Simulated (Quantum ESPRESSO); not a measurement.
# λ and ρ(T) of Pd (Fm-3m) from pw.x, ph.x and EPW

Wanted: λ, Tc and ρ(T) of Pd (Fm-3m) from Quantum ESPRESSO and EPW.

Calculated with Quantum ESPRESSO 7.5; DFT PBE, scalar-relativistic, plane waves, PseudoDojo 0.4.1 norm-conserving pseudopotentials.

**What experiment says.**

For Pd (bulk crystal), “Nearly itinerant ferromagnetism in CaNi2 and CaNi3” (2012, arxiv:1204.6355) quotes earlier work: Sommerfeld coefficient γ (elemental Pd, earlier literature) 9.45 mJ/(mol K²).

Report form: the programs' logs are mostly left out.

In doubt: a PseudoDojo file used here is known to give poor structures and forces, which bears on pressures, cells, forces and phonons.

## (1) The structure

The structure is cubic, space group Fm-3m (No. 225). Conventional cell: a = 3.893 Å, b = 3.893 Å, c = 3.893 Å, α = 90.00°, β = 90.00°, γ = 90.00°. Nearest to Pd lie 12 Pd at 2.75 Å.

## (2) Relaxation

The cell is relaxed under the functional used for all that follows.

relax.in

```
&control
   calculation = 'vc-relax'
   prefix = 'x'
   outdir = './tmp'
   pseudo_dir = './pseudo'
   tprnfor = .true.
   tstress = .true.
   etot_conv_thr = 1.0d-05
   forc_conv_thr = 4.0d-04
/
&system
   ibrav = 0
   nat = 1
   ntyp = 1
   ecutwfc = 82.0
   occupations = 'smearing'
   smearing = 'mv'
   degauss = 0.02
/
&electrons
   conv_thr = 1.0d-11
/
&ions
/
&cell
   press_conv_thr = 0.4
/
ATOMIC_SPECIES
 Pd    106.4200  Pd.upf
CELL_PARAMETERS angstrom
     0.000000000    1.946500000    1.946500000
     1.946500000    0.000000000    1.946500000
     1.946500000    1.946500000    0.000000000
ATOMIC_POSITIONS crystal
 Pd     0.000000000   0.000000000   0.000000000
K_POINTS automatic
 12 12 12 0 0 0
```

Command:

```sh
$ OMP_NUM_THREADS=1 mpirun -n 8 pw.x -nk 8 -in relax.in > relax.out
```

Run time: 7.2 s. Hardware: 8 MPI ranks of Arm Neoverse V2, shared host.

Numbers from this step:

```
free energy     : -3686.8841 eV
pressure        : 0.066 GPa
volume per atom : 15.23 Å³/atom
```

The volume ends at 15.23 Å³ an atom, +3.3 % from the start.

## (3) Ground state

Linear response needs a tightly converged ground state.

scf.in

```
&control
   calculation = 'scf'
   prefix = 'x'
   outdir = './tmp'
   pseudo_dir = './pseudo'
   tprnfor = .true.
   tstress = .true.
/
&system
   ibrav = 0
   nat = 1
   ntyp = 1
   ecutwfc = 82.0
   occupations = 'smearing'
   smearing = 'mv'
   degauss = 0.02
/
&electrons
   conv_thr = 1.0d-12
/
ATOMIC_SPECIES
 Pd    106.4200  Pd.upf
CELL_PARAMETERS angstrom
     0.000000000    1.967457500    1.967457500
     1.967457500    0.000000000    1.967457500
     1.967457500    1.967457500    0.000000000
ATOMIC_POSITIONS crystal
 Pd     0.000000000   0.000000000   0.000000000
K_POINTS automatic
 12 12 12 0 0 0
```

Command:

```sh
$ OMP_NUM_THREADS=1 mpirun -n 8 pw.x -nk 8 -in scf.in > scf.out
```

Elapsed: 2.3 s, on 8 MPI ranks; 17 s of CPU time.

Numbers from this step:

```yaml
fermi_energy: 18.96 eV
```

The Fermi level lies at 18.96 eV and the pressure is 0.066 GPa.

## (4) Phonons on the coarse mesh

ph.x gives the dynamical matrices and the changes of the potential on a coarse q mesh, which EPW interpolates.

ph.in

```
phonons
&inputph
   prefix = 'x'
   outdir = './tmp'
   tr2_ph = 1.0d-14
   fildyn = 'x.dyn'
   fildvscf = 'dvscf'
   ldisp = .true.
   nq1 = 4
   nq2 = 4
   nq3 = 4
   alpha_mix(1) = 0.5
   amass(1) = 106.42
/
```

Command:

```sh
$ OMP_NUM_THREADS=1 mpirun -n 8 ph.x -nk 8 -in ph.in > ph.out
```

The job ended after 7.5 min (8 MPI ranks).

This step gave:

```yaml
lowest_frequency_off_the_zone_centre: 66.12 cm⁻¹
largest_magnitude_of_the_acoustic_modes_at_the_zone_centre_before_the_sum_rule: 2.217 cm⁻¹
```

Frequencies at the irreducible wavevectors:

```csv
q1,q2,q3,star,mode 1 (cm⁻¹),mode 2 (cm⁻¹),mode 3 (cm⁻¹)
0,0,0,1,2.2,2.2,2.2
0,0,0.25,8,66.1,66.1,153.7
0,0,-0.5,4,107.3,107.3,220
0,0.25,0.25,6,99.5,99.5,150.9
0,0.25,-0.5,24,126,137.3,201.1
0,0.25,-0.25,12,92.7,138.4,188.6
0,-0.5,-0.5,3,151.1,151.1,214
0.25,-0.5,-0.25,6,132.4,179.6,179.6
```

The lowest mode off the zone centre lies at 66.1 cm⁻¹ and the highest of all solved modes at 220 cm⁻¹, so the solved wavevectors are stable. The acoustic modes at the centre lie within 2.2 cm⁻¹ of zero before the sum rule is imposed.

## (5) Bands for the check

Bands on a path serve later as the test of the Wannier interpolation; inside the frozen window, points that lie on the coarse mesh match by construction, and those between them test it.

bands.in

```
&control
   calculation = 'bands'
   prefix = 'x'
   outdir = './tmp'
   pseudo_dir = './pseudo'
   verbosity = 'high'
/
&system
   ibrav = 0
   nat = 1
   ntyp = 1
   ecutwfc = 82.0
   occupations = 'smearing'
   smearing = 'mv'
   degauss = 0.02
   nbnd = 32
/
&electrons
   conv_thr = 1.0d-10
/
ATOMIC_SPECIES
 Pd    106.4200  Pd.upf
CELL_PARAMETERS angstrom
     0.000000000    1.967457500    1.967457500
     1.967457500    0.000000000    1.967457500
     1.967457500    1.967457500    0.000000000
ATOMIC_POSITIONS crystal
 Pd     0.000000000   0.000000000   0.000000000
K_POINTS crystal
45
 0.37500000 0.37500000 0.75000000 0.02222222
 0.35000000 0.35000000 0.70000000 0.02222222
 0.32500000 0.32500000 0.65000000 0.02222222
 0.30000000 0.30000000 0.60000000 0.02222222
[the list of k-points goes on]
```

Command:

```sh
$ OMP_NUM_THREADS=1 mpirun -n 8 pw.x -nk 8 -in bands.in > bands.out
```

Run time: 2.4 s. Hardware: 8 MPI ranks; 18 s of CPU time.

## (6) States on the coarse mesh

Wannier functions need the states on a full uniform k mesh, and the couplings need it to be a multiple of the q mesh.

nscf.in

```
&control
   calculation = 'nscf'
   prefix = 'x'
   outdir = './tmp'
   pseudo_dir = './pseudo'
   verbosity = 'high'
/
&system
   ibrav = 0
   nat = 1
   ntyp = 1
   ecutwfc = 82.0
   occupations = 'smearing'
   smearing = 'mv'
   degauss = 0.02
   nbnd = 32
/
&electrons
   conv_thr = 1.0d-11
/
ATOMIC_SPECIES
 Pd    106.4200  Pd.upf
CELL_PARAMETERS angstrom
     0.000000000    1.967457500    1.967457500
     1.967457500    0.000000000    1.967457500
     1.967457500    1.967457500    0.000000000
ATOMIC_POSITIONS crystal
 Pd     0.000000000   0.000000000   0.000000000
K_POINTS crystal
512
 0.00000000 0.00000000 0.00000000 0.00195312
 0.00000000 0.00000000 0.12500000 0.00195312
 0.00000000 0.00000000 0.25000000 0.00195312
 0.00000000 0.00000000 0.37500000 0.00195312
[the list of k-points goes on]
```

Command:

```sh
$ OMP_NUM_THREADS=1 mpirun -n 8 pw.x -nk 8 -in nscf.in > nscf.out
```

Run time: 20 s. Hardware: 8 MPI ranks.

Numbers from this step:

- Fermi energy: 19.01 eV

## (7) Wannier functions and couplings

Projections Pd s, p, d start 9 Wannier functions; states up to 2.5 eV over the Fermi level are frozen, and the projected functions are kept without the localisation step. Hamiltonian, force constants and couplings go to real space.

epw1.in

```
--
&inputepw
   prefix = 'x'
   outdir = './tmp'
   dvscf_dir = './save'
   elph = .true.
   etf_mem = 1
   nbndsub = 9
   bands_skipped = 'exclude_bands = 1-4'
   use_ws = .true.
   vme = 'wannier'
   asr_typ = 'crystal'
   nk1 = 8
   nk2 = 8
   nk3 = 8
   nq1 = 4
   nq2 = 4
   nq3 = 4
   amass(1) = 106.42
   epwwrite = .true.
   epwread = .false.
   wannierize = .true.
   num_iter = 0
   dis_win_max = 58.96
   dis_froz_max = 21.458
   proj(1) = 'Pd:s;p;d'
   wdata(1) = 'dis_num_iter = 600'
   wdata(2) = 'guiding_centres = .true.'
   wdata(3) = 'num_print_cycles = 50'
   wdata(4) = 'dis_mix_ratio = 0.7'
   band_plot = .true.
   filkf = 'path.dat'
   filqf = 'path.dat'
   fsthick = 100.0
   efermi_read = .true.
   fermi_energy = 18.9583
/
```

Command:

```sh
$ OMP_NUM_THREADS=1 mpirun -n 8 epw.x -nk 8 -in epw1.in > epw1.out
```

Elapsed: 3.3 min, on 8 MPI ranks; 27 min of CPU time.

This step gave:

* r.m.s. error of the interpolated bands from 2 eV under to 1 eV over the Fermi level: 2.4 meV
* largest error in that range: 12 meV
* lowest interpolated frequency on the path: 0 cm⁻¹

Electronic bands along the path, in eV, zero at the Fermi level; # counts the bands kept:

```
          point     #2     #3     #4     #5     #6     #7     #8     #9
              K  -3.95  -1.87  -0.91  -0.16   6.96   7.96  10.55  15.70
0.47 of the way  -3.38  -2.61  -1.82  -1.68   0.62  14.15  14.91  20.49
              Γ  -2.71  -2.71  -2.71  -1.17  -1.17  17.39  21.95  21.95
        halfway  -2.73  -2.42  -2.42  -1.03  -1.03  14.29  18.32  23.24
              L  -2.75  -2.75  -0.03  -0.03   1.08   7.06  16.70  20.93
        halfway  -3.44  -2.32  -1.87  -0.16   4.76   7.16  15.47  15.69
              W  -3.22  -3.22  -1.25   0.27   8.73   8.73  10.16  11.36
0.57 of the way  -4.56  -1.02  -0.45   0.27   5.01  10.34  12.06  12.24
              X  -4.86  -0.06   0.26   0.26   3.35  10.43  13.10  13.10
```

The same for Wannier interpolation:

```csv
point,#2,#3,#4,#5,#6,#7,#8,#9
K,-3.95,-1.87,-0.91,-0.16,7.54,8.33,12.26,16.02
Γ,-2.71,-2.71,-2.71,-1.17,-1.17,27.80,27.80,27.80
L,-2.75,-2.75,-0.03,-0.03,1.08,7.34,22.23,22.23
W,-3.22,-3.22,-1.25,0.27,9.35,9.35,10.19,15.32
X,-4.86,-0.06,0.27,0.27,3.64,11.56,13.22,13.22
```

Phonon branches along the path, in cm⁻¹:

| point | branch 1 | branch 2 | branch 3 |
| --- | --- | --- | --- |
| K | 134 | 167 | 192 |
| 0.47 of the way | 72 | 112 | 175 |
| Γ | 0 | 0 | 0 |
| halfway | 66 | 66 | 154 |
| L | 107 | 107 | 220 |
| halfway | 116 | 142 | 203 |
| W | 132 | 180 | 180 |
| 0.57 of the way | 144 | 157 | 206 |
| X | 151 | 151 | 214 |

Near the Fermi level the interpolated bands miss those of pw.x by 2 meV r.m.s. and 12 meV at most, each level matched to the nearest interpolated one; the r.m.s. value is under the 60 meV set for going on.

## (8) Coupling and Tc: fine k 20×20×20, q 10×10×10, width 0.15 eV, window 0.61 eV

The couplings are interpolated to a fine mesh near the Fermi level; their sum gives α²F and λ, and the linearised gap equation gives Tc.

a2f-1.in

```
--
&inputepw
   prefix = 'x'
   outdir = './tmp'
   dvscf_dir = './save'
   elph = .true.
   etf_mem = 1
   nbndsub = 9
   bands_skipped = 'exclude_bands = 1-4'
   use_ws = .true.
   vme = 'wannier'
   asr_typ = 'crystal'
   nk1 = 8
   nk2 = 8
   nk3 = 8
   nq1 = 4
   nq2 = 4
   nq3 = 4
   amass(1) = 106.42
   epwwrite = .false.
   epwread = .true.
   wannierize = .false.
   nkf1 = 20
   nkf2 = 20
   nkf3 = 20
   nqf1 = 10
   nqf2 = 10
   nqf3 = 10
   mp_mesh_k = .true.
   ephwrite = .true.
   eliashberg = .true.
   liso = .true.
   limag = .true.
   tc_linear = .true.
   tc_linear_solver = 'lapack'
   fsthick = 0.61
   degaussw = 0.15
   degaussq = 0.5
   nqstep = 500
   muc = 0.13
   wscut = 0.3
   nsiter = 500
   nstemp = 7
   temps = 0.5 1.0 2.0 4.0 8.0 16.0 32.0
/
```

Command:

```sh
$ OMP_NUM_THREADS=1 mpirun -n 8 epw.x -nk 8 -in a2f-1.in > a2f-1.out
```

Run time: 82 s. Hardware: 8 MPI ranks; 11 min of CPU time.

This step gave:

```
coupling constant λ                  : 0.4236
log mean phonon energy ħω_log        : 12.84 meV
density of states at the Fermi level : 1.472 states/eV a spin and cell
Fermi level on the fine mesh         : 18.94 eV
```

The a2F has structure finer than the step of the table below, so its rows give means over 1 meV, whole bins alone (the curve runs from 0.06 to 29.8 meV). Peaks (meV: height): 6.5: 0.101, 10.4: 0.171, 14.0: 0.385, 15.7: 0.304, 23.8: 0.186.

The a2F by phonon energy; means over each step:

```csv
phonon energy (meV),a2F
1,0
2,0.00149
3,0.0169
4,0.0171
5,0.00819
6,0.0404
7,0.0712
8,0.0621
9,0.0707
10,0.120
11,0.111
12,0.151
13,0.203
14,0.332
15,0.245
16,0.278
17,0.209
18,0.148
19,0.157
20,0.150
21,0.0536
22,0.0787
23,0.101
24,0.175
25,0.123
26,0.0465
27,0.00870
28,3.4e-4
29,0
```

λ = 0.424 and ħω_log = 12.8 meV. The eigenvalue passes 1 near 0.89 K.

## (9) Resistivity: fine k 24×24×24, q 12×12×12, adaptive width, window 0.32 eV

The Boltzmann equation is solved by iteration on a fine mesh; only states within the window around the Fermi level enter.

bte-1.in

```
--
&inputepw
   prefix = 'x'
   outdir = './tmp'
   dvscf_dir = './save'
   elph = .true.
   etf_mem = 1
   nbndsub = 9
   bands_skipped = 'exclude_bands = 1-4'
   use_ws = .true.
   vme = 'wannier'
   asr_typ = 'crystal'
   nk1 = 8
   nk2 = 8
   nk3 = 8
   nq1 = 4
   nq2 = 4
   nq3 = 4
   amass(1) = 106.42
   epwwrite = .false.
   epwread = .true.
   wannierize = .false.
   nkf1 = 24
   nkf2 = 24
   nkf3 = 24
   nqf1 = 12
   nqf2 = 12
   nqf3 = 12
   mp_mesh_k = .true.
   scattering = .true.
   iterative_bte = .true.
   epmatkqread = .false.
   assume_metal = .true.
   int_mob = .false.
   carrier = .false.
   ngaussw = -99
   mob_maxiter = 200
   broyden_beta = 0.7
   fsthick = 0.32
   degaussw = 0.0
   nstemp = 6
   temps = 150 200 273 300 400 500
   restart = .false.
   selecqread = .false.
/
```

Command:

```sh
$ OMP_NUM_THREADS=1 mpirun -n 8 epw.x -nk 8 -in bte-1.in > bte-1.out
```

Elapsed: 1.8 min, on 8 MPI ranks.

This step gave:

```
iterations           : 23
resistivity at 300 K : 15.05 μΩ cm
```

Resistivity, by row:

| T (K) | rho_xx (μΩ cm) | rho_yy | rho_zz | relaxation-time approximation, mean of the axes (μΩ cm) |
| --- | --- | --- | --- | --- |
| 150 | 8.169 | 8.169 | 8.169 | 7.939 |
| 200 | 10.35 | 10.35 | 10.35 | 10.14 |
| 273 | 13.78 | 13.78 | 13.78 | 13.61 |
| 300 | 15.05 | 15.05 | 15.05 | 14.89 |
| 400 | 19.47 | 19.47 | 19.47 | 19.32 |
| 500 | 23.01 | 23.01 | 23.01 | 22.9 |

ρ(300 K) = 15.1 μΩ cm; the relaxation-time start gave 14.9. One mesh does not show convergence. The largest adaptive width printed is 0.74 eV, against a window of 0.32 eV outside which no state is counted.

## (10) Resistivity, input with a fault, fine q mesh 16×16×16, fine mesh 16×16×16

Another input is tried.

bad.in, as its differences from bte-1.in of step 9:

```diff
@@ -22,8 +22,8 @@
    wannierize = .false.
-   nkf1 = 24
-   nkf2 = 24
-   nkf3 = 24
-   nqf1 = 12
-   nqf2 = 12
-   nqf3 = 12
+   nkf1 = 16
+   nkf2 = 16
+   nkf3 = 16
+   nqf1 = 16
+   nqf2 = 16
+   nqf3 = 16
    mp_mesh_k = .true.
@@ -38,3 +38,3 @@
    broyden_beta = 0.7
-   fsthick = 0.32
+   fsthick = 0.05
    degaussw = 0.0
```

Command:

```sh
$ OMP_NUM_THREADS=1 mpirun -n 8 epw.x -nk 8 -in bad.in > bad.out
```

It took 1.8 min on 8 MPI ranks.

This step gave:

```
iterations           : 22
resistivity at 300 K : 33.74 μΩ cm
```

Resistivity, by row:

```
T (K)  rho_xx (μΩ cm)  rho_yy  rho_zz  relaxation-time approximation, mean of the axes (μΩ cm)
  150           13.48   13.48   13.48                                                    12.89
  200           19.02   19.02   19.02                                                    18.12
  273           29.23   29.23   29.23                                                    27.75
  300           33.74   33.74   33.74                                                       32
  400           54.04   54.04   54.04                                                    51.11
  500           79.92   79.92   79.92                                                    75.46
```

This input has a window narrower than the thermal spread, and its ρ(300 K) = 33.7 μΩ cm is no result.

## (11) Resistivity: fine k 32×32×32, q 16×16×16, adaptive width, window 0.32 eV

At these temperatures only states within a few k_B T of the Fermi level carry current, so the mesh must be dense; it is refined.

bte-2.in, as its differences from bad.in of step 10:

```diff
@@ -22,5 +22,5 @@
    wannierize = .false.
-   nkf1 = 16
-   nkf2 = 16
-   nkf3 = 16
+   nkf1 = 32
+   nkf2 = 32
+   nkf3 = 32
    nqf1 = 16
@@ -38,3 +38,3 @@
    broyden_beta = 0.7
-   fsthick = 0.05
+   fsthick = 0.32
    degaussw = 0.0
```

Command:

```sh
$ OMP_NUM_THREADS=1 mpirun -n 8 epw.x -nk 8 -in bte-2.in > bte-2.out
```

Run time: 6.1 min. Hardware: 8 MPI ranks; 49 min of CPU time.

This step gave:

- iterations: 27
- resistivity at 300 K: 16.16 μΩ cm

Resistivity, by row:

| T (K) | rho_xx (μΩ cm) | rho_yy | rho_zz | relaxation-time approximation, mean of the axes (μΩ cm) |
| --- | --- | --- | --- | --- |
| 150 | 10.93 | 10.93 | 10.93 | 10.62 |
| 200 | 12.82 | 12.82 | 12.82 | 12.53 |
| 273 | 15.29 | 15.29 | 15.29 | 15 |
| 300 | 16.16 | 16.16 | 16.16 | 15.86 |
| 400 | 19.2 | 19.2 | 19.2 | 18.89 |
| 500 | 21.86 | 21.86 | 21.86 | 21.57 |

ρ(300 K) = 16.2 μΩ cm, against 15.1 before (+7 %); the relaxation-time start gave 15.9. The largest adaptive width printed is 0.55 eV, against a window of 0.32 eV outside which no state is counted.

## (12) Coupling and Tc: fine k 32×32×32, q 16×16×16, width 0.1 eV, window 0.41 eV

The sum is repeated with other meshes, delta width and window to test it.

a2f-2.in

```
--
&inputepw
   prefix = 'x'
   outdir = './tmp'
   dvscf_dir = './save'
   elph = .true.
   etf_mem = 1
   nbndsub = 9
   bands_skipped = 'exclude_bands = 1-4'
   use_ws = .true.
   vme = 'wannier'
   asr_typ = 'crystal'
   nk1 = 8
   nk2 = 8
   nk3 = 8
   nq1 = 4
   nq2 = 4
   nq3 = 4
   amass(1) = 106.42
   epwwrite = .false.
   epwread = .true.
   wannierize = .false.
   nkf1 = 32
   nkf2 = 32
   nkf3 = 32
   nqf1 = 16
   nqf2 = 16
   nqf3 = 16
   mp_mesh_k = .true.
   ephwrite = .true.
   eliashberg = .true.
   liso = .true.
   limag = .true.
   tc_linear = .true.
   tc_linear_solver = 'lapack'
   fsthick = 0.41
   degaussw = 0.1
   degaussq = 0.5
   nqstep = 500
   muc = 0.13
   wscut = 0.3
   nsiter = 500
   nstemp = 7
   temps = 0.5 1.0 2.0 4.0 8.0 16.0 32.0
/
```

Command:

```sh
$ OMP_NUM_THREADS=1 mpirun -n 8 epw.x -nk 8 -in a2f-2.in > a2f-2.out
```

It took 7.3 min on 8 MPI ranks.

This step gave:

| Property | Result |
| --- | --- |
| coupling constant λ | 0.3982 |
| log mean phonon energy ħω_log | 11.99 meV |
| density of states at the Fermi level | 1.319 states/eV a spin and cell |

A2F against phonon energy; read off at these points:

| phonon energy (meV) | a2F |
| --- | --- |
| 1.0 | 3.8e-4 |
| 2.0 | 0.00714 |
| 3.0 | 0.00475 |
| 4.0 | 0.0227 |
| 5.0 | 0.0304 |
| 6.0 | 0.0466 |
| 7.0 | 0.0531 |
| 8.0 | 0.0805 |
| 9.0 | 0.0945 |
| 10.0 | 0.108 |
| 11.0 | 0.125 |
| 12.0 | 0.161 |
| 13.0 | 0.231 |
| 14.0 | 0.252 |
| 14.5 | 0.264 |
| 15.0 | 0.242 |
| 16.0 | 0.227 |
| 17.0 | 0.174 |
| 18.0 | 0.122 |
| 19.0 | 0.138 |
| 20.0 | 0.0866 |
| 21.0 | 0.0643 |
| 22.0 | 0.0408 |
| 23.0 | 0.0819 |
| 24.0 | 0.123 |
| 25.0 | 0.0893 |
| 26.0 | 0.0359 |
| 27.0 | 0.00739 |
| 28.0 | 6.0e-5 |
| 29.0 | 0 |

Tc lies where the eigenvalue is 1; mu* = 0.13. Eigenvalue against temperature:

| T (K) | largest eigenvalue of the linearised gap equation |
| --- | --- |
| 0.5 | 1.047 |
| 1 | 0.8673 |
| 2 | 0.69 |
| 4 | 0.5164 |
| 8 | 0.3484 |
| 16 | 0.1947 |
| 32 | 0.07523 |

λ = 0.398 and ħω_log = 12.0 meV, against 0.424 and 12.8 with fine k 20×20×20, q 10×10×10, width 0.15 eV (-6 % in λ). The eigenvalue passes 1 near 0.60 K.

(Continued in part 2 of 2.)

[The logs of pw.x and epw.x are selected lines.]

[Logs are printed without paths, hosts, clocks, repeated set-up lines and the standing remarks that a program may print on its own settings, such as how far it seeks lower states.]

[Hosts, paths, dates, database ids (printed as entryN), source tags and the programs' standing remarks are cut or masked in the printed files.]
